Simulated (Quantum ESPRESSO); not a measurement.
**S L₃ ELNES/XANES of CdS (Fm-3m) from DFT**

What does one-electron theory with a core hole give for the S L₃ edge of CdS (Fm-3m)?

Program: Quantum ESPRESSO 7.5. Level of theory: X-ray absorption near-edge structure, plane-wave PAW LDA, one-electron final states by a Lanczos continued fraction. Results are calculated unless marked as measured.

This is a report of a sequence of runs, with most program output left out.

### Step 1. Starting point

The structure is cubic, space group Fm-3m (No. 225). The conventional cell has a = 5.506 Å, b = 5.506 Å, c = 5.506 Å, α = 90.00°, β = 90.00°, γ = 90.00°. Nearest to Cd lie 6 S at 2.75 Å. Nearest to S lie 6 Cd at 2.75 Å. Farther neighbours and most contacts between anions are not listed.

Structure file:

```cif
data_structure
_symmetry_space_group_name_H-M 'Fm-3m'
_symmetry_Int_Tables_number 225
_cell_length_a 5.5065
_cell_length_b 5.5065
_cell_length_c 5.5065
_cell_angle_alpha 90.000
_cell_angle_beta 90.000
_cell_angle_gamma 90.000
_cell_volume 166.96
loop_
_atom_site_label
_atom_site_type_symbol
_atom_site_symmetry_multiplicity
_atom_site_Wyckoff_symbol
_atom_site_fract_x
_atom_site_fract_y
_atom_site_fract_z
_atom_site_occupancy
Cd1 Cd 4 a 0.00000 0.00000 0.00000 1
S1 S 4 b 0.50000 0.00000 0.00000 1
```

### Step 2. The field without a hole

The ground state comes first: it tells whether the system has a gap, which decides how the excited electron is treated.

The PAW data sets are made with ld1.x, with reconstruction data.

Contents of scf.in:

```
&control
   calculation='scf', prefix='x', pseudo_dir='../pp', outdir='tmp', tprnfor=.true.
/
&system
   ibrav=0, nat=2, ntyp=2, nbnd=13
   ecutwfc=43, ecutrho=560
   occupations='smearing', smearing='mv', degauss=0.015
/
&electrons
   conv_thr=2.0e-08, electron_maxstep=120
   mixing_beta=0.5
/
ATOMIC_SPECIES
Cd 1.0 Cd.lda-n-kjpaw.UPF
S3 1.0 S.lda-n-kjpaw.UPF
CELL_PARAMETERS angstrom
  0.00000000 2.75324400 2.75324400
  2.75324400 0.00000000 2.75324400
  2.75324400 2.75324400 0.00000000
ATOMIC_POSITIONS crystal
Cd   0.00000000 0.00000000 0.00000000
S3   0.50000000 0.50000000 0.50000000
K_POINTS automatic
8 8 8 0 0 0
```

The run is started by

```
OMP_NUM_THREADS=1 mpirun --oversubscribe --bind-to none -np 4 pw.x -nk 4 -in scf.in > scf.out
```

It took 5.6 s on 4 MPI ranks of Intel Xeon 6975P-C (Granite Rapids), shared host; peak memory 0.13 GiB.

Absorbing atoms carry a label of their own (element plus a letter or digit), as the spectrum program needs them as separate species.

On this mesh the highest filled and lowest empty levels lie 0.56 eV apart, but the smearing tails reach them, so the set-up went on as for a metal, with the excited electron kept in a neutral cell.

### Step 3. Spectrum without a core hole, S atom 2

Without a hole the spectrum is the empty density of states of the right symmetry on the absorber, weighted by matrix elements. It needs only the small cell and serves as the baseline.

The absorber has 6 Cd at 2.75 Å (octahedral, site symmetry m-3m).

Contents of xspectra.in:

```
&input_xspectra
   calculation='xanes_dipole', edge='L3'
   prefix='x', outdir='tmp', xiabs=2, xe0=7.6586
   xonly_plot=.false., x_save_file='xanes.sav'
   xniter=3000, xcheck_conv=20, xerror=0.005
   xcoordcrys=.false., xepsilon(1)=1, xepsilon(2)=0, xepsilon(3)=0
/
&plot
   xnepoint=413, xemin=-10, xemax=45, terminator=.true., cut_occ_states=.true.
   xgamma=0.4
/
&pseudos
   filecore='../S.wfc'
/
&cut_occ
   cut_desmooth=0.1, cut_stepl=0.05, cut_stepu=0.05, cut_ierror=1e-5
/
9 9 9 0 0 0
```

The run is started by

```
OMP_NUM_THREADS=1 mpirun --oversubscribe --bind-to none -np 4 xspectra.x -nk 4 -in xspectra.in > xspectra.out
```

It took 51 s on 4 MPI ranks; peak memory 0.15 GiB.

The S L₃ spectrum, S atom 2, no core hole (energy from the energy zero of the input (xe0, at the border of filled and empty states); intensity scaled to a mean of 1 over the first 20 eV; the points at xe0, where the cut of filled states can leave a spike, are interpolated):

```tsv
E (eV)	intensity
-2.0	0.05
-1.4	0.06
-0.8	0.10
-0.2	0.19
0.4	0.35
1.0	0.62
1.6	0.76
2.2	1.18
2.8	1.48
3.4	1.57
4.0	0.97
4.6	0.73
5.2	0.65
5.8	0.75
6.4	0.95
7.0	1.03
7.6	0.89
8.2	0.57
8.8	0.47
9.4	0.49
10.0	0.65
10.6	0.78
11.2	0.97
11.8	0.95
12.4	0.89
13.0	0.89
13.6	0.99
14.2	1.01
14.8	1.16
15.4	1.38
16.0	1.54
16.6	1.46
17.2	1.16
17.8	1.21
18.4	1.45
19.0	1.83
19.6	1.39
20.2	1.29
20.8	1.62
21.4	1.56
22.0	1.24
22.6	1.13
23.2	1.35
23.8	1.64
24.4	1.63
25.0	1.49
25.6	1.33
26.2	1.54
26.8	1.80
27.4	2.06
28.0	2.17
28.6	2.04
29.2	1.98
29.8	1.95
30.4	1.88
31.0	1.59
31.6	1.66
```

Main maxima below 24 eV (height): 3.5 eV (1.61), 15.8 eV (1.59), 16.7 eV (1.47), 19.0 eV (1.84), 21.1 eV (1.68) and 23.8 eV (1.64). At an L edge the dipole rule allows s and d final states: the first features are the absorber's empty s states, and d weight takes over some eV higher.

### Step 4. Another broadening

The final state's lifetime shortens with energy, so measured features broaden above the edge; the saved Lanczos coefficients are redrawn with a width that grows.

Contents of xspectra_plot.in:

```
&input_xspectra
   calculation='xanes_dipole', edge='L3'
   prefix='x', outdir='tmp', xiabs=2, xe0=7.6586
   xonly_plot=.true., x_save_file='xanes.sav'
   xniter=3000, xcheck_conv=20, xerror=0.005
   xcoordcrys=.false., xepsilon(1)=1, xepsilon(2)=0, xepsilon(3)=0
/
&plot
   xnepoint=413, xemin=-10, xemax=45, terminator=.true., cut_occ_states=.true.
   gamma_mode='variable', gamma_energy(1)=4, gamma_energy(2)=25, gamma_value(1)=0.3, gamma_value(2)=2.5
/
&pseudos
   filecore='../S.wfc'
/
&cut_occ
   cut_desmooth=0.1, cut_stepl=0.05, cut_stepu=0.05, cut_ierror=1e-5
/
9 9 9 0 0 0
```

The run is started by

```
OMP_NUM_THREADS=1 xspectra.x -in xspectra_plot.in > xspectra_plot.out
```

Elapsed: 17 s, on 1 MPI rank; peak memory 0.18 GiB.

With a Lorentzian half width 0.3 eV up to 4 eV, rising linearly to 2.5 eV at 25 eV, the maxima are 2.5 eV (1.58), 2.9 eV (1.64), 3.6 eV (1.86), 4.7 eV (0.74) and 7.1 eV (0.97).

### Step 5. Supercell without a hole, the energy reference

The photon energy needs a difference of total energies, so the cell and mesh of the coming hole run are first run without a hole.

Contents of scf.in:

```
&control
   calculation='scf', prefix='x', pseudo_dir='../pp', outdir='tmp', tprnfor=.true.
/
&system
   ibrav=0, nat=8, ntyp=2, nbnd=44
   ecutwfc=43, ecutrho=560
   occupations='smearing', smearing='mv', degauss=0.015
/
&electrons
   conv_thr=8.0e-08, electron_maxstep=120
   mixing_beta=0.5
/
ATOMIC_SPECIES
Cd 1.0 Cd.lda-n-kjpaw.UPF
S 1.0 S.lda-n-kjpaw.UPF
CELL_PARAMETERS angstrom
  0.00000000 0.00000000 5.50648800
  5.50648800 0.00000000 0.00000000
  0.00000000 5.50648800 0.00000000
ATOMIC_POSITIONS crystal
Cd   0.00000000 0.00000000 0.00000000
Cd   0.00000000 0.50000000 0.50000000
Cd   0.50000000 0.50000000 0.00000000
Cd   0.50000000 0.00000000 0.50000000
S    0.50000000 0.50000000 0.50000000
S    0.50000000 0.00000000 0.00000000
S    0.00000000 0.00000000 0.50000000
S    0.00000000 0.50000000 0.00000000
K_POINTS automatic
5 5 5 0 0 0
```

The run is started by

```
OMP_NUM_THREADS=1 mpirun --oversubscribe --bind-to none -np 4 pw.x -nk 4 -in scf.in > scf.out
```

Run time: 21 s. Hardware: 4 MPI ranks; peak memory 0.35 GiB; 82 s of CPU time.

Reference energy: -651734.457 eV with the cores included.

### Step 6. The atom with a core hole

The frozen core must hold the hole, so the absorber gets a data set of its own.

Contents of S.lda-n-kjpaw-2pch.ld1.in:

```
&input
   title='S', zed=16., rel=1, iswitch=3, dft='PZ',
   config='1s2 2s2 2p5 3s2 3p5 3d-1'
/
&inputp
   file_pseudopw='S.lda-n-kjpaw-2pch.UPF', author='',
   lpaw=.true.,
   pseudotype=3,
   lloc=-1,
   rcloc=1.8,
   which_augfun='PSQ',
   rmatch_augfun_nc=.true.,
   nlcc=.true.,
   new_core_ps=.true.,
   rcore=1.5,
   tm=.true.,
   zval=7,
   lgipaw_reconstruction=.true., use_paw_as_gipaw=.true.
/
6
3S  1  0  2.00  0.00  1.50  1.70  0.0
3S  1  0  0.00  6.00  1.50  1.70  0.0
3P  2  1  5.00  0.00  1.50  1.70  0.0
3P  2  1  0.00  3.00  1.50  1.70  0.0
3D  3  2  0.00  0.10  1.50  1.70  0.0
3D  3  2  0.00  0.30  1.50  1.70  0.0
```

The run is started by

```
ld1.x < S.lda-n-kjpaw-2pch.ld1.in > S.lda-n-kjpaw-2pch.ld1.out
```

It took 0.78 s on 1 MPI rank; peak memory 0.12 GiB.

### Step 7. Supercell with XCH, S atom 2

The holes are 5.5 Å apart. The excited electron is kept in the cell, where it fills the lowest empty states and screens the hole.

Edit scf.in of step 5 so:

```diff
@@ -4,3 +4,3 @@
 &system
-   ibrav=0, nat=8, ntyp=2, nbnd=44
+   ibrav=0, nat=8, ntyp=3, nbnd=45
    ecutwfc=43, ecutrho=560
@@ -14,2 +14,3 @@
 Cd 1.0 Cd.lda-n-kjpaw.UPF
+S0 1.0 S.lda-n-kjpaw-2pch.UPF
 S 1.0 S.lda-n-kjpaw.UPF
@@ -24,3 +25,3 @@
 Cd   0.50000000 0.00000000 0.50000000
-S    0.50000000 0.50000000 0.50000000
+S0   0.50000000 0.50000000 0.50000000
 S    0.50000000 0.00000000 0.00000000
```

The run is started by

```
OMP_NUM_THREADS=1 mpirun --oversubscribe --bind-to none -np 4 pw.x -nk 4 -in scf.in > scf.out
```

Wall time 29 s (4 MPI ranks); peak memory 0.36 GiB; 1.9 min of CPU time.

Energy with the hole: -651572.317 eV, cores included.

### Step 8. Spectrum with XCH, S atom 2

The Lanczos recursion gives the spectrum without computing empty bands; each polarisation needs a run of its own on the full k mesh. xe0 is set between filled and empty states, and states below it are cut, here at the Fermi level, which holds the excited electron. The file of filecore holds the core orbital, taken from the hole-free data set.

Edit xspectra.in of step 3 so:

```diff
@@ -2,3 +2,3 @@
    calculation='xanes_dipole', edge='L3'
-   prefix='x', outdir='tmp', xiabs=2, xe0=7.6586
+   prefix='x', outdir='tmp', xiabs=2, xe0=9.0958
    xonly_plot=.false., x_save_file='xanes.sav'
@@ -17,2 +17,2 @@
 /
-9 9 9 0 0 0
+6 6 6 0 0 0
```

The run is started by

```
OMP_NUM_THREADS=1 mpirun --oversubscribe --bind-to none -np 4 xspectra.x -nk 4 -in xspectra.in > xspectra.out
```

Run time: 3.6 min. Hardware: 4 MPI ranks; peak memory 0.3 GiB.

The S L₃ spectrum, S atom 2, excited-electron core hole (neutral cell) (energy from the energy zero of the input (xe0, at the border of filled and empty states); intensity scaled to a mean of 1 over the first 20 eV; the points at xe0, where the cut of filled states can leave a spike, are interpolated):

```tsv
E (eV)	intensity
-2.0	0.06
-1.4	0.09
-0.8	0.14
-0.2	0.36
0.4	0.78
1.0	0.92
1.6	1.42
2.2	1.38
2.8	0.97
3.4	0.69
4.0	0.58
4.6	0.76
5.2	0.81
5.8	0.97
6.4	0.74
7.0	0.51
7.6	0.52
8.2	0.56
8.8	0.67
9.4	0.81
10.0	0.88
10.6	0.86
11.2	0.81
11.8	0.79
12.4	0.90
13.0	1.04
13.6	1.11
14.2	1.20
14.8	1.47
15.4	1.29
16.0	1.09
16.6	1.16
17.2	1.52
17.8	1.48
18.4	1.38
19.0	1.45
19.6	1.49
20.2	1.43
20.8	1.08
21.4	1.16
22.0	1.31
22.6	1.47
23.2	1.48
23.8	1.38
24.4	1.41
25.0	1.60
25.6	1.71
26.2	1.96
26.8	1.99
27.4	1.81
28.0	1.94
28.6	1.67
29.2	1.85
29.8	1.80
30.4	1.56
31.0	1.42
31.6	1.66
```

Main maxima below 24 eV (height): 1.9 eV (1.54), 14.8 eV (1.48), 17.4 eV (1.56), 19.0 eV (1.45), 19.9 eV (1.62) and 22.8 eV (1.55). 

The total-energy difference is 162.14 eV. Two terms are added: -0.99 eV, since the hole is spin-paired here and a spin-polarised one costs that much less in the free atom (computed apart); −0.39 eV, a third of the tabulated L₂–L₃ splitting, since the scalar-relativistic hole is their mean. The photon energy is then 160.76 eV. The functional leaves an error of a few eV in such absolute values.

### Step 9. Another broadening

Edit xspectra_plot.in of step 4 so:

```diff
@@ -2,3 +2,3 @@
    calculation='xanes_dipole', edge='L3'
-   prefix='x', outdir='tmp', xiabs=2, xe0=7.6586
+   prefix='x', outdir='tmp', xiabs=2, xe0=9.0958
    xonly_plot=.true., x_save_file='xanes.sav'
@@ -17,2 +17,2 @@
 /
-9 9 9 0 0 0
+6 6 6 0 0 0
```

The run is started by

```
OMP_NUM_THREADS=1 xspectra.x -in xspectra_plot.in > xspectra_plot.out
```

Elapsed: 6.7 s, on 1 MPI rank; peak memory 0.07 GiB.

With a Lorentzian half width 0.3 eV up to 4 eV, rising linearly to 2.5 eV at 25 eV, the maxima are 0.5 eV (0.91), 2.0 eV (1.76), 2.5 eV (1.35), 3.5 eV (0.74) and 5.8 eV (0.96).

### Step 10. Another broadening

The saved Lanczos coefficients are redrawn with another constant width, to see how the features depend on it.

Edit xspectra_plot.in of step 9 so:

```diff
@@ -9,3 +9,3 @@
    xnepoint=413, xemin=-10, xemax=45, terminator=.true., cut_occ_states=.true.
-   gamma_mode='variable', gamma_energy(1)=4, gamma_energy(2)=25, gamma_value(1)=0.3, gamma_value(2)=2.5
+   xgamma=0.25
 /
```

Wall time 6.7 s (1 MPI rank); peak memory 0.07 GiB.

With a Lorentzian half width 0.25 eV, the maxima are 0.5 eV (0.92), 1.5 eV (1.56), 2.0 eV (1.83), 14.7 eV (1.61), 17.4 eV (1.65), 19.9 eV (1.83) and 22.8 eV (1.65).

### Step 11. Spectrum with XCH, other settings, S atom 2

A test of how far the spectrum depends on this setting.

Changed against the first core-hole run: Lanczos tolerance from 0.005 to 0.1.

Edit xspectra.in of step 8 so:

```diff
@@ -4,3 +4,3 @@
    xonly_plot=.false., x_save_file='xanes.sav'
-   xniter=3000, xcheck_conv=20, xerror=0.005
+   xniter=3000, xcheck_conv=20, xerror=0.1
    xcoordcrys=.false., xepsilon(1)=1, xepsilon(2)=0, xepsilon(3)=0
@@ -17,2 +17,2 @@
 /
-6 6 6 0 0 0
+4 4 4 0 0 0
```

The run is started by

```
OMP_NUM_THREADS=1 mpirun --oversubscribe --bind-to none -np 4 xspectra.x -nk 4 -in xspectra.in > xspectra.out
```

Wall time 23 s (4 MPI ranks); peak memory 0.3 GiB.

These settings depart from the first run's and aren't meant as converged.

This run also has another mesh (4×4×4 against 6×6×6), so the 12 % r.m.s. difference can't be laid on the changed setting alone. The highest intensity below 16 eV goes from 1.9 eV (1.54) to 2.1 eV (1.48).

```tsv
E (eV)	first run	this run
-2.0	0.06	0.06
-0.5	0.20	0.21
1.0	0.92	1.09
2.5	1.23	1.30
4.0	0.58	0.60
5.5	0.93	0.91
7.0	0.51	0.63
8.5	0.62	0.59
10.0	0.88	0.79
11.5	0.79	0.80
13.0	1.04	1.06
14.5	1.37	1.20
16.0	1.09	1.32
17.5	1.55	1.36
19.0	1.45	1.45
20.5	1.15	1.34
22.0	1.31	1.30
23.5	1.44	1.33
25.0	1.60	1.81
26.5	1.97	1.81
28.0	1.94	1.79
29.5	1.93	1.67
31.0	1.42	1.73
```

### Step 12. Supercell with XCH, S atom 2

This attempt departs from the first core-hole run: occupations to [fd, 0.1].

Edit scf.in of step 7 so:

```diff
@@ -6,3 +6,3 @@
    ecutwfc=43, ecutrho=560
-   occupations='smearing', smearing='mv', degauss=0.015
+   occupations='smearing', smearing='fd', degauss=0.1
 /
```

The run is started by

```
OMP_NUM_THREADS=1 mpirun --oversubscribe --bind-to none -np 4 pw.x -nk 4 -in scf.in > scf.out
```

It took 28 s on 4 MPI ranks; peak memory 0.36 GiB; 1.8 min of CPU time.

The run finished. A setting was moved off its sound value on purpose, so it serves as a test and not as the result.

The fault put into the input: the smearing is far too wide.

### Step 13. Spectrum with XCH, S atom 2

Another set-up is tried: occupations to [fd, 0.1].

Edit xspectra.in of step 11 so:

```diff
@@ -2,5 +2,5 @@
    calculation='xanes_dipole', edge='L3'
-   prefix='x', outdir='tmp', xiabs=2, xe0=9.0958
+   prefix='x', outdir='tmp', xiabs=2, xe0=8.9603
    xonly_plot=.false., x_save_file='xanes.sav'
-   xniter=3000, xcheck_conv=20, xerror=0.1
+   xniter=3000, xcheck_conv=20, xerror=0.005
    xcoordcrys=.false., xepsilon(1)=1, xepsilon(2)=0, xepsilon(3)=0
```

The run is started by

```
OMP_NUM_THREADS=1 mpirun --oversubscribe --bind-to none -np 4 xspectra.x -nk 4 -in xspectra.in > xspectra.out
```

The job ended after 60 s (4 MPI ranks; peak memory 0.3 GiB; 4 min of CPU time).

The run finished. A setting was moved off its sound value on purpose, so it serves as a test and not as the result.

The fault put into the input: the smearing is far too wide.

This run also has another mesh (4×4×4 against 6×6×6), so the 9 % r.m.s. difference can't be laid on the changed setting alone. The highest intensity below 16 eV goes from 1.9 eV (1.54) to 2.1 eV (1.60).

```tsv
E (eV)	first run	this run
-2.0	0.06	0.06
-0.5	0.20	0.22
1.0	0.92	1.07
2.5	1.23	1.29
4.0	0.58	0.56
5.5	0.93	0.93
7.0	0.51	0.50
8.5	0.62	0.58
10.0	0.88	0.76
11.5	0.79	0.71
13.0	1.04	1.31
14.5	1.37	1.16
16.0	1.09	1.15
17.5	1.55	1.41
19.0	1.45	1.65
20.5	1.15	1.19
22.0	1.31	1.29
23.5	1.44	1.43
25.0	1.60	1.64
26.5	1.97	2.03
28.0	1.94	1.68
29.5	1.93	1.57
31.0	1.42	2.13
```

### Step 14. With and without the hole

Both curves are counted from their own zero, so only the shift of weight within the empty states shows.

```tsv
E (eV)	no hole	XCH
-2.0	0.05	0.06
-1.0	0.08	0.12
0.0	0.24	0.50
1.0	0.62	0.92
2.0	0.99	1.53
3.0	1.51	0.77
4.0	0.97	0.58
5.0	0.68	0.79
6.0	0.87	0.93
7.0	1.03	0.51
8.0	0.65	0.53
9.0	0.46	0.70
10.0	0.65	0.88
11.0	0.92	0.83
12.0	0.92	0.84
13.0	0.89	1.04
14.0	1.01	1.13
15.0	1.22	1.44
16.0	1.54	1.09
17.0	1.28	1.40
18.0	1.27	1.43
19.0	1.83	1.45
20.0	1.22	1.59
21.0	1.67	1.12
22.0	1.24	1.31
23.0	1.25	1.53
24.0	1.58	1.33
25.0	1.49	1.60
26.0	1.46	1.95
27.0	1.91	1.93
28.0	2.17	1.94
29.0	2.00	1.75
30.0	2.05	1.71
31.0	1.59	1.42
32.0	1.60	1.63
```

With each curve scaled to its own mean, the area from −2 to 6 eV with the hole is 5.9 against 5.6, and the centre of weight from −1 to 20 eV moves by -0.1 eV (first and strongest maxima below 20 eV: 3.5 eV (1.61), 15.8 eV (1.59) and 19.0 eV (1.84) without the hole, 1.9 eV (1.54), 17.4 eV (1.56) and 19.9 eV (1.62) with it); the shape changes all the same, by 29 % r.m.s.

### Step 15. Outcome

```yaml
absorber_and_edge: S L₃, atom 2 of the ground-state input (counted from 1)
surroundings: 6 Cd at 2.75 Å (octahedral, site symmetry m-3m)
highest_intensity_below_16_ev: 1.9 eV above the zero, height 1.54
photon_energy_of_the_zero_with_the_added_terms: 160.8 eV (raw 162.1 eV; uncertain by a few eV)
```

What this shows: The S L₃ edge of atom 2, with 6 Cd at 2.75 Å (octahedral, site symmetry m-3m), has its highest intensity of the first 16 eV at 1.9 eV above the zero, near 163 eV in photon energy (uncertain by a few eV), 1.5 times the mean level of the first 20 eV (Lorentzian half width 0.4 eV). With each curve scaled to its own mean, the area from −2 to 6 eV with the hole is 5.9 against 5.6, and the centre of weight from −1 to 20 eV moves by -0.1 eV (first and strongest maxima below 20 eV: 3.5 eV (1.61), 15.8 eV (1.59) and 19.0 eV (1.84) without the hole, 1.9 eV (1.54), 17.4 eV (1.56) and 19.9 eV (1.62) with it); the shape changes all the same, by 29 % r.m.s. Only the L₃ part is meant: spin–orbit coupling of the core level isn't computed and the L₂ copy isn't added. The holes are only 5.5 Å apart, so the shape is probably not converged with cell size; no larger cell was run here. Lifetime broadening is put in by hand, and intensities beyond about 20 eV depend on it and on the partial waves. The structure is a computed Materials Project entry and may be a hypothetical form.

[Logs are printed without paths, hosts, clocks, repeated set-up lines and the standing remarks that a program may print on its own settings, such as how far it seeks lower states.]

[Hosts, paths, dates, database ids (printed as entryN), source tags and the programs' standing remarks are cut or masked in the printed files.]

[Lists of maxima count a maximum above −3 eV only where it reaches 4 % of the highest in the window and stands out from its surroundings by 2 % of it (1.5 % where it reaches 55 %); shoulders and weaker maxima are passed over, and of the rest the first, up to two pre-edge ones and the few strongest are named.]
